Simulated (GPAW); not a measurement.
# Angle-resolved view of monolayer P, part 3 of 3

Wanted: the bands by layer, the work function or ionisation potential, and valence spectra of monolayer P.

GPAW 26.7.0; DFT, PBEsol, PAW datasets of GPAW, plane waves, scalar-relativistic.

So far, gap on the k-mesh (eV): step 2 (relaxation) 0.675.

## 3. Layer-resolved bands, DOS and potential (continued)

From the valence-band maximum. The planar mean, electrostatic potential by z:

z (Å), planar mean, electrostatic potential (eV) and a bar from the least value:
```
      0.0        4.9 ##############################
      0.5        4.9 ##############################
      1.0        4.9 ##############################
      1.5        4.9 ##############################
      2.0        4.9 ##############################
      2.5        4.9 ##############################
      3.0        4.9 ##############################
      3.5        4.9 ##############################
      4.0        4.9 ##############################
      4.5        4.9 ##############################
      5.0        4.9 ##############################
      5.5        4.8 ##############################
      6.0        4.2 #############################
      6.5        1.9 ##########################
      7.0       -7.2 ################
      7.5      -20.4 
      8.0       -8.2 ##############
      8.5       -0.5 ########################
      9.0       -4.9 ##################
      9.5      -19.1 #
     10.0      -11.4 ###########
     10.5        0.4 #########################
     11.0        3.9 #############################
     11.5        4.7 ##############################
     12.0        4.9 ##############################
     12.5        4.9 ##############################
     13.0        4.9 ##############################
     13.5        4.9 ##############################
     14.0        4.9 ##############################
     14.5        4.9 ##############################
     15.0        4.9 ##############################
     15.5        4.9 ##############################
     16.0        4.9 ##############################
     16.5        4.9 ##############################
     17.0        4.9 ##############################
```

The DOS has structure finer than the step of the table below, so its rows give means over 0.5 eV, whole bins alone (the curve runs from -16.5 to 4.59 eV). Peaks (eV: height): -9.21: 3.84, -3.41: 4.37, 2.49: 4.66, 2.89: 4.02, 3.19: 3.72, 3.69: 4.06, 4.49: 4.16.

DOS against E, zero at the valence-band maximum; means over each step:

```
E (eV)  DOS (states/eV/cell)
 -16.0                     0
 -15.5                0.0586
 -15.0                 0.695
 -14.5                 0.938
 -14.0                 0.766
 -13.5                 0.905
 -13.0                 0.956
 -12.5                  1.75
 -12.0                  1.32
 -11.5                 0.407
 -11.0                 0.332
 -10.5                 0.365
 -10.0                 0.853
  -9.5                  1.72
  -9.0                  1.24
  -8.5                  1.12
  -8.0                 0.534
  -7.5                 0.792
  -7.0                0.0398
  -6.5                 0.829
  -6.0                  1.64
  -5.5                  1.56
  -5.0                  2.66
  -4.5                  1.78
  -4.0                  1.82
  -3.5                  2.68
  -3.0                  2.50
  -2.5                  1.18
  -2.0                  2.46
  -1.5                  2.86
  -1.0                  2.22
  -0.5                 0.656
   0.0                 0.365
   0.5                0.0958
   1.0                 0.857
   1.5                  2.22
   2.0                  2.29
   2.5                  3.87
   3.0                  3.39
   3.5                  2.93
   4.0                  1.73
```

Electrostatic potential energy averaged over the atom's compensation charge by atom:

```
atom  electrostatic potential energy averaged over the atom's compensation charge (eV)
  P1                                                                              -116
  P2                                                                              -116
  P3                                                                              -116
  P4                                                                              -116
```

States with weight above 0.08 nearest the zero at X of the zone, within the window kept, -7.4 to 3.6 eV (levels that the program groups as degenerate share a row):

```
E (eV)  weight, total  weight, top  weight, middle
 -3.17           2.00         0.47            0.46
 -2.68           2.00         0.12            0.42
 -1.02           2.00         0.18            0.65
  1.94           2.00         0.28            0.28
  3.28           2.00         0.16            0.37
  3.57           2.00         0.49            0.27
```

States with weight above 0.08 nearest the zero at Γ of the zone, within the window kept, -7.4 to 3.6 eV (levels that the program groups as degenerate share a row):

```
E (eV)  weight, total  weight, top  weight, middle
 -4.80           1.00         0.10            0.31
 -4.45           1.00         0.15            0.06
 -3.63           1.00         0.05            0.26
 -1.94           1.00         0.17            0.09
 -1.87           1.00         0.08            0.11
  0.00           1.00         0.22            0.25
  0.68           1.00         0.26            0.14
  1.34           1.00         0.10            0.24
  2.55           1.00         0.10            0.17
  3.40           1.00         0.04            0.30
```

States with weight above 0.08 nearest the zero at Y of the zone, within the window kept, -7.4 to 3.6 eV (levels that the program groups as degenerate share a row):

```
E (eV)  weight, total  weight, top  weight, middle
 -4.81           2.00         0.15            0.70
 -2.76           2.00         0.20            0.43
 -2.09           2.00         0.42            0.48
  1.24           2.00         0.23            0.39
  1.80           2.00         0.23            0.32
  3.44           2.00         0.49            0.28
```

States with weight above 0.08 nearest the zero at S of the zone, within the window kept, -7.4 to 3.6 eV (levels that the program groups as degenerate share a row):

```
E (eV)  weight, total  weight, top  weight, middle
 -5.08           2.00         0.21            0.45
 -5.01           2.00         0.22            0.40
 -1.38           2.00         0.48            0.33
  2.34           2.00         0.46            0.51
```

The largest force component on a free atom is 0.004 eV/Å, so the atoms are at rest for these settings too.

## 4. Results

```
ionisation potential          : 4.90 eV
electron affinity (Kohn–Sham) : 4.22 eV
```

What this shows: The valence top of monolayer P lies 4.90 eV below the vacuum and the lowest empty level 4.22 eV. The gap on the path is nearly direct (the least direct gap, at Γ, is within 0.03 eV). The in-plane lattice is the parent's, not this functional's own, and band edges are sensitive to such strain. The affinity uses the Kohn–Sham gap, which is too small, so the true affinity is lower and the true ionisation potential usually higher.

Measured cost of the runs behind these results (GPAW, PBEsol, P, 4 atoms, cutoff 420 eV), all on 2 MPI ranks of Intel Xeon at 2.80GHz (Skylake/Cascade Lake), shared host:

| run | k-mesh | wall time |
| --- | --- | --- |
| relaxation | 6×6×1 | 37 s |
| SCF and bands | 6×8×1 | 71 s |

[Logs are printed without paths, hosts, clocks, repeated set-up lines and the standing remarks that a program may print on its own settings, such as how far it seeks lower states.]

[Hosts, paths, dates, database ids (printed as entryN), source tags and the programs' standing remarks are cut or masked in the printed files.]

[Maps of the electrostatic potential energy from the unnamed code leave out the sawtooth potential of an applied field or a dipole correction, so their vacuum need not be flat; work functions include it.]
